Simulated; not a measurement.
# SiC (P6_3mc): Zr_Si, q = −1, part 2 of 3

Wanted: the geometry of Zr_Si at charge −1 in SiC (P6_3mc), and the states that it brings. We take a cell of 108 host atoms with 1 Si taken out and 1 Zr put in.

Plane-wave PAW DFT, r2SCAN; relaxation and single points of a defect supercell at fixed charge in a uniform background.

So far: The starting structure; Relaxing the atoms, r2SCAN.

**3. Single point**

Level of this step: plane-wave PAW DFT, r2SCAN; single point of a charged defect supercell on the structure relaxed with r2SCAN; PAW set soft_1.

Defect states can disperse in a cell of this size, so the energy is taken again at a 2×2×2 shifted mesh, on the relaxed structure. This run also reports how far each state near the gap is spread, and the spin density at the nuclei.

The sampling is now a 2×2×2 shifted mesh.

qm1_M1.point/input.yaml

```yaml
crystal:
  checkpoint: "../qm1_M1.relax.run"
  host: checkpoint
total_charge: -1
basis:
  ecutwfc: 500
  xc_grid: 2
hamiltonian:
  xc: r2scan
  pseudopotentials: { kind: paw, paw: { folder: soft_1 } }
kpoints:
  mp_grid: { grid: [2, 2, 2], shift: [0.5, 0.5, 0.5] }
magnetization:
  spin_polarized: true
  initial_magnetization: 1
  spin_locking: { lock_magnetization: hard }
scf:
  occupations: { method: fermi_dirac, width: 0.01 }
  max_iter: 80
output:
  forces: true
  eigenvalues: true
  charged_corrections:
    epsilon: [7.09, 7.09, 7.35]
    static_epsilon: [10.43, 10.43, 10.95]
    defect_position: [0.666667, 0.666667, 0.499722]
  eigenstates: { localisation: true }
  populations: true
  efg: {}
  band_densities: [{ bands: [v1, v1] }, { bands: [c1, c1] }]
  write_density: true
  write_potential: true
  volumetric_format: npy
  elf: true
checkpoint:
  read: "../qm1_M1.relax.run"
  write: "../qm1_M1.point.run"
  compress: false
  write_wavefunctions: false
  write_every: 100000
```

On the command line:

```console
$ dft run input.yaml --threads 4 --pin off --max-ram 15073MiB --backend cpu --events-out ev --progress --plain --runs-dir out
```

Numbers of over 12 decimals in the logs are rounded to 6 here.

The log of the run:

```text
[...]
crystal.checkpoint: the structure is that of <dir>, a `relax` run, at its step 5: its result, under r2scan at a charge of -1 e; 108 atoms read, 0 with a starting moment; crystal.structure_sha256 for this input is
Zr: output.efg is read without spin–orbit coupling, which moves field gradients at and beside such atoms by some per cent and up to a factor of two; PAW files take it under magnetization.noncollinear and magnetization.spin_orbit
[...]
Crystal: 108 atoms, lattice volume = 1116.095 Å³
Basis set: ecut = 500 eV, 28399 PW (Γ), exchange–correlation on 144×144×240 points (8 copies of the dense FFT grid, shifted against one another)
Bands: 329, of which v1, the nominal top of the filled ones, is band 221 counted from 1 (220 counted from 0)
Symmetry: 1 space group operations
[...]
k-points: 4 of 8 (time reversal used)
[...]
Stability of the state it starts from, as read at its close in the collinear treatment: not read, because the mixer in use, unlike msr1, does not test its closes by its own steps (another_mixer); its run was given moments
Starting moments: Σ|m| = 1 μB on 108 of 108 sites; this step starts from the density that it was given
[...]
SCF iter   1: F=—  HF=-51673.442953 eV  |F-HF|=—  |Δ(HF+E_count)|=         —  Δρ=1.51e-3 (↑1.51e-3 ↓1.51e-3)  dr2=1.06e-1  dr2_τ=1.13e-3  dr2_m=1.64e-3  M=1.000 μB ∫|m|=1.079 μB  β_m=1.20  ethr=2.46e-5  ⟨swp⟩=8.5  Hψ=20038  notcnv=0
[...]
spin=Collinear: Kerker preconditioning applied to the charge; magnetization (m = ρ↑ − ρ↓) channel mixes plain (no charge-response kernel on spin).
SCF iter   2: F=—  HF=-51673.453827 eV  |F-HF|=—  |Δ(HF+E_count)|=   1.09e-2  Δρ=1.11e-3 (↑1.09e-3 ↓1.11e-3)  dr2=8.48e-2  dr2_τ=1.25e-4  dr2_m=1.87e-4  M=1.000 μB ∫|m|=1.073 μB  β_m=1.20  ethr=2.40e-5  ⟨swp⟩=2.8  Hψ=3515  notcnv=0  κ⁻¹=1.0e0(r=1)
[...]
SCF iter  15: F=-51673.452591 eV  HF=-51673.452591 eV  |F-HF|=1.24e-8  |Δ(HF+E_count)|=  2.26e-10  Δρ=4.65e-7 (↑4.65e-7 ↓4.52e-7)  dr2=2.06e-8  dr2_τ=3.98e-11  dr2_m=8.26e-11  M=1.000 μB ∫|m|=1.073 μB  ethr=8.23e-12  ⟨swp⟩=7.0  Hψ=12382  notcnv=0
SCF 1 converged in 15 iterations: F = -51673.452591 eV  dr2 = 2.06e-8
[...]
this state was not tested for a lower state beside it, because the mixer in use, unlike msr1, does not test its closes by its own steps (another_mixer; see scf.mixing.algorithm and scf.lower_state_search)
SCF converged after 15 iterations
Magnetization: 1.0000 μB (221.0000 up, 220.0000 down)
Absolute magnetization: 1.0764 μB (∫|ρ↑−ρ↓|, with the PAW one-centre terms)
[...]
Per-site moments (μB) at R_I (Å): [(0.00154796, 0.776115), (0.001953, 0.775345), (0.00305238, 0.775875), [... 105 left out ...]
Free energy (F): -51673.452591 eV
[...]
Internal energy: -51673.446426 eV  (E = F + TS)
E sigma→0 (E₀):  -51673.449509 eV
Entropy (-TS):   -0.006165 eV (-0.057 meV/atom)
Fermi energy:    12.192916 (↑ 12.211935, ↓ 10.832962) eV
[...]
--- Forces (eV/Å), atoms counted from 1 ---
  atom   1  Si     0.08208251    -0.04321926     0.04675848
  atom   2  Si    -0.06770305     0.05736388     0.02552129
  [... 2 atoms left out ...]
  atom   5  Si    -0.08709980    -0.04152374    -0.08983329
  [... 23 atoms left out ...]
  atom  29  Si     0.20348583    -0.09159676     0.11400376
  [... 23 atoms left out ...]
  atom  53  Si    -0.02063267     0.08605306    -0.08361702
  [... 5 atoms left out ...]
  atom  59  C     -0.13410055     0.03636450    -0.01444061
  [... 11 atoms left out ...]
  atom  71  C     -0.14077073     0.05758161    -0.09946880
  [... 17 atoms left out ...]
  atom  89  Si     0.17412017    -0.12576568     0.10501763
  [... 9 atoms left out ...]
  atom  99  Si     0.15723652    -0.10552643     0.14605358
  [... 1 atom left out ...]
  atom 101  Zr     0.23762604    -0.05458310     0.04584215
  [... 2 atoms left out ...]
  atom 104  C      0.08552892    -0.08679649    -0.09037096
  [... 2 atoms left out ...]
  atom 107  C     -0.09217414     0.09159379    -0.04389062
  [... 1 atom left out ...]
  max |Σ_I F_I| component: 6.11e-2 eV/Å
--- PAW observables at the nuclei: V_zz in 10²¹ V/m², potentials from the cell's mean, atoms counted from 1 ---
  [... 8 lines on atoms farther from the defect left out ...]
  atom   5  Si V_zz =    +0.882040   η = 0.9787   by run symmetry: allowed
            electrostatic potential = -1361.738863 V   contact ρ = 12850.587897 e/Å³   contact ρ_s (e/Å³): all electrons +0.025218, valence +0.024776
  [... 46 lines on atoms farther from the defect left out ...]
  atom  29  Si V_zz =    +0.863690   η = 0.5101   by run symmetry: allowed
[...]
atom  53  Si V_zz =    +0.910056   η = 0.9401   by run symmetry: allowed
[...]
atom  59  C  V_zz =    -1.918203   η = 0.0601   by run symmetry: allowed
[...]
atom  71  C  V_zz =    -2.081110   η = 0.0048   by run symmetry: allowed
[...]
atom  89  Si V_zz =    +0.888506   η = 0.5415   by run symmetry: allowed
[...]
atom  99  Si V_zz =    -0.604372   η = 0.6288   by run symmetry: allowed
[...]
atom 101  Zr V_zz =    +3.482141   η = 0.9466   by run symmetry: allowed
[...]
atom 104  C  V_zz =    -2.128324   η = 0.0184   by run symmetry: allowed
[...]
atom 107  C  V_zz =    -1.887442   η = 0.0576   by run symmetry: allowed
[...]
F Makov-Payne    = n/a  (the rows are of the electrons' constant alone; dft place-levels tells what screens the charge)
[...]
--- Band table (eV; the first three rows and the last of 8) ---
[...]
[... further k-points left out ...]
--- Löwdin populations: 108 sites ---
  site symbol       q [e]    m [muB]
     0     Si      2.9397     0.0068
     1     Si      2.9466     0.0082
  [... 2 atoms left out ...]
     4     Si      2.9580     0.0116
  [... 23 atoms left out ...]
    28     Si      2.9580     0.0158
  [... 23 atoms left out ...]
    52     Si      2.9586     0.0116
  [... 5 atoms left out ...]
    58      C      4.9874     0.0009
  [... 11 atoms left out ...]
    70      C      4.9849     0.0021
  [... 17 atoms left out ...]
    88     Si      2.9575     0.0161
  [... 9 atoms left out ...]
    98     Si      2.9604     0.0222
  [... 1 atom left out ...]
   100     Zr     10.9479     0.0853
  [... 2 atoms left out ...]
   103      C      4.9911     0.0027
  [... 2 atoms left out ...]
   106      C      4.9867     0.0007
  [... 1 atom left out ...]
  spilling = 0.010291 (of n_electrons = 441.000000)
--- Band densities, each state counted as filled ---
  window                                       electrons  max residual (eV)  cut levels
  bands: [v1, v1]                    1.000000 + 1.000000             1.2e-4           0
  bands: [c1, c1]                    1.000000 + 1.000000             1.1e-4           0
```

Run time: 13 min. Hardware: 4 threads of Arm Neoverse V1, shared host; peak memory 9.3 GiB; 49 min of CPU time.

Under r2SCAN at a 2×2×2 shifted mesh the largest force component on this structure is 0.24 eV/Å, so it isn't at rest in these settings.

From eigenstates.tsv, first k-point; energies on the run's zero. The participation number counts the atoms that a state is spread over, of 108; bands count from 0.

```
spin  band  energy (eV)  occupation  participation  largest share on  share
down   214        9.037        1.00           67.7              C104   0.05
down   215        9.065        1.00           72.1               C71   0.03
down   216        9.179        1.00           52.6              C104   0.09
down   217        9.227        1.00           34.8              C107   0.12
down   218        9.345        1.00           17.5               C59   0.16
down   219        9.378        1.00           24.1               C71   0.11
down   220       12.277        0.00           76.9             Zr101   0.06
down   221       12.350        0.00           84.9             Zr101   0.04
down   222       12.578        0.00           65.5             Zr101   0.08
down   223       12.643        0.00           68.6             Zr101   0.07
down   224       12.860        0.00           80.5             Zr101   0.06
  up   215        9.056        1.00           72.0               C71   0.03
  up   216        9.170        1.00           53.6              C104   0.08
  up   217        9.216        1.00           34.3              C107   0.12
  up   218        9.330        1.00           17.5               C59   0.15
  up   219        9.366        1.00           26.3               C71   0.10
  up   220       12.209        0.56           71.5             Zr101   0.06
  up   221       12.311        0.00           85.3             Zr101   0.04
  up   222       12.530        0.00           66.5             Zr101   0.07
  up   223       12.589        0.00           65.6             Zr101   0.08
  up   224       12.820        0.00           82.2             Zr101   0.05
  up   225       13.086        0.00           12.4             Zr101   0.27
```

Löwdin populations of the atoms near the centre, and their excess over far atoms of the same element, which can also hold differences between inequivalent host sites (the log counts sites from 0):

| atom | distance from the centre (Å) | electrons | excess |
| --- | --- | --- | --- |
| Zr101 | 0.05 | 10.948 | - |
| C107 | 2.07 | 4.987 | 0.003 |
| C59 | 2.08 | 4.987 | 0.004 |
| C71 | 2.11 | 4.985 | 0.001 |
| C104 | 2.13 | 4.991 | 0.008 |
| Si29 | 3.08 | 2.958 | 0.008 |
| Si89 | 3.09 | 2.957 | 0.008 |
| Si5 | 3.10 | 2.958 | 0.008 |

The atoms' spheres hold 0.20 of the 1 μB, none over 0.03 μB.

Isotropic hyperfine couplings from the contact spin densities (Fermi contact term with core polarisation, no dipolar part), the largest:

```csv
atom,isotope,distance from the centre (Å),contact spin density (e/Å³),A (MHz)
C33,13C,4.78,0.151,25.1
C45,13C,4.78,0.150,25.0
C47,13C,4.74,0.135,22.5
C35,13C,4.73,0.134,22.3
C23,13C,3.61,0.111,18.4
C83,13C,3.60,0.106,17.7
C95,13C,3.61,0.105,17.6
C57,13C,3.62,0.0962,16.0
C105,13C,3.62,0.0928,15.5
C69,13C,4.78,0.0849,14.1
```

Spin density in the ac plane at fractional y = 0.667, through the centre, with atoms of Si and C and Zr within 0.45 Å of it.

Values in units of 1e-2 e/Å³, 13 rows by 16 columns, each cell a mean:
```
 0.0  0.1  0.1  0.1  0.1  0.1  0.0  0.1  0.1  0.1  0.1  0.0  0.0  0.0  0.1  0.1
 0.1  0.0  0.0  0.0  0.1  0.2  0.1  0.0  0.0  0.0  0.1  0.1  0.0  0.0  0.0  0.1
 0.0  0.0  0.2  0.2  0.1  0.1  0.0  0.1  0.1  0.1  0.1  0.0  0.0  0.1  0.1  0.1
 0.0  0.0  0.0  0.1  0.1  0.0  0.0  0.1  0.1  0.1  0.1  0.0  0.0  0.1  0.1  0.1
 0.3  0.3  0.1  0.2  0.4  0.3  0.3  0.1  0.1  0.5  0.8  0.9  0.5  0.1  0.2  0.4
 0.4  0.1  0.0  0.0  0.2  0.3  0.2  0.1  0.1  0.4  1.0  1.2  0.6  0.1  0.0  0.3
 0.1  0.0  0.0  0.0  0.0  0.1  0.3  0.3  0.2  0.6  1.2  0.6  0.3  0.3  0.3  0.1
 0.1  0.1  0.0  0.0  0.0  0.1  0.1  0.1  0.1  0.2  0.4  0.1  0.1  0.1  0.1  0.0
 0.1  0.1  0.1  0.1  0.0  0.1  0.1  0.1  0.0  0.0 -0.1  0.1  0.1  0.1  0.0  0.0
 0.0  0.0  0.1  0.0  0.0  0.0  0.0  0.1  0.1  0.0  0.0  0.1  0.1  0.1  0.0  0.0
 0.1  0.1  0.0  0.1  0.1  0.1  0.1  0.0  0.0  0.1  0.1  0.2  0.1  0.0  0.1  0.1
 0.2  0.1  0.0  0.1  0.2  0.3  0.2  0.1  0.0  0.2  0.2  0.2  0.1  0.0  0.1  0.2
 0.1  0.0  0.0  0.0  0.1  0.1  0.0  0.0  0.0  0.1  0.1  0.1  0.0  0.0  0.1  0.1
```
Columns run along a (9.2 Å), rows up along c (15.1 Å). Atoms in or near the plane, at fractional coordinates: Si at (0.00, 0.50), Si at (0.00, 0.00), C at (0.00, 0.87), C at (0.00, 0.37), Si at (0.33, 0.50), Si at (0.33, 0.00), C at (0.33, 0.87), C at (0.33, 0.37), Zr at (0.66, 0.50), Si at (0.67, 0.00), C at (0.67, 0.87), C at (0.67, 0.36).

Valence density in the ac plane at fractional y = 0.667, through the centre, with atoms of Si and C and Zr within 0.45 Å of it. It is the smooth field of the valence electrons, not physical close to the nuclei.

Ten steps, logarithmic in the rise over the least value, from '0' (0.1 e/Å³) to '9' (4.0 e/Å³), each cell a mean:
```
44433344444433344444333344
66421245665321246665311356
87643357787533467876433567
77654457777544567776544567
44433334444333344444333344
00234321001234320001333310
01355542002455531013455420
12456542113466542113566531
01244431001344321012344320
11233322112333321112233321
34445544334444456765444444
24555554234544589998544543
44433344444332479997422344
66421245665321246764211356
87643457777533457776433567
77644467776544567876544567
44433334444333455655433344
00234321001233321112333310
01355542002455531002455420
12456642113466542113566531
01344431002344421012344320
11233321112233321112333321
34445444334445444334454443
24555554234555553235555543
```
Columns run along a (9.2 Å), rows up along c (15.1 Å). Atoms in or near the plane, at fractional coordinates: Si at (0.00, 0.50), Si at (0.00, 0.00), C at (0.00, 0.87), C at (0.00, 0.37), Si at (0.33, 0.50), Si at (0.33, 0.00), C at (0.33, 0.87), C at (0.33, 0.37), Zr at (0.66, 0.50), Si at (0.67, 0.00), C at (0.67, 0.87), C at (0.67, 0.36).

ELF in the ac plane at fractional y = 0.667, through the centre, with atoms of Si and C and Zr within 0.45 Å of it. It is the smooth field of the valence electrons, not physical close to the nuclei.

Ten even steps from '_' (0.03) to '@' (0.90), each cell a mean:
```
++====------==--====--==----======++======----==--==
@@@@**::__..++%%@@@@%%==..__::**@@@@@@##--____--##@@
--**%%++::==####----####==::++%%**--++%%##----**%%++
==##@@##--**%%%%++++%%%%**==##@@##==**@@%%==++%%%%**
==++==--::--==++====++==--::--==++==++====::--======
____..==++==::________::==++--..______..--++++--____
__..==##@@%%++..____::++%%@@##==______--**%%%%**::__
__::**@@@@@@**::____--##@@@@%%++..__..==%%@@@@%%==__
____::==++++--..____..--==++==::..____::==++++--..__
__..::--==--::..____..::--==--..______..--==----::..
::==**********==::::++******--::++**++::--******++--
--==##%%##%%%%==--::++####++--**##++##**::++##%%++--
++--====----============--....**##++##**....--======
@@%%++::__..++%%@@@@%%==..__..::==++++--..__..==##@@
--**##++::++####--==####==::++%%##**##%%**::--####==
==##@@##--**@@%%++++%%%%++==##%%++::++%%%%==++%%%%**
==++==--::--==++==++++==--::==**######**++----==++++
____..==++==::________::====--..........::====::____
__..==##%%%%++..____..++%%%%##--______::**%%%%**::__
__::**@@@@@@**::____--##@@@@%%++..__..==%%@@@@%%==__
____::==++++--..____..--++++==::______::==++++==::__
__..::--==--::..____..::--==--::..__....--====--..__
::==**********++::::++**********==::--**********++--
--==##%%##%%%%==----++%%####%%##------**%%####%%**--
```
Columns run along a (9.2 Å), rows up along c (15.1 Å). Atoms in or near the plane, at fractional coordinates: Si at (0.00, 0.50), Si at (0.00, 0.00), C at (0.00, 0.87), C at (0.00, 0.37), Si at (0.33, 0.50), Si at (0.33, 0.00), C at (0.33, 0.87), C at (0.33, 0.37), Zr at (0.66, 0.50), Si at (0.67, 0.00), C at (0.67, 0.87), C at (0.67, 0.36).

[end of part 2 of 3]

[Logs are printed without paths, hosts, clocks, repeated set-up lines and the standing remarks that a program may print on its own settings, such as how far it seeks lower states.]

[Hosts, paths, dates, database ids (printed as entryN), source tags and the programs' standing remarks are cut or masked in the printed files.]

[A defect's name tells the site on which it was built; relaxed atoms can leave that site.]

[For some hosts the program warned that the k-mesh of the response run may be too coarse for force constants and the static dielectric constant; such warnings are not shown here.]
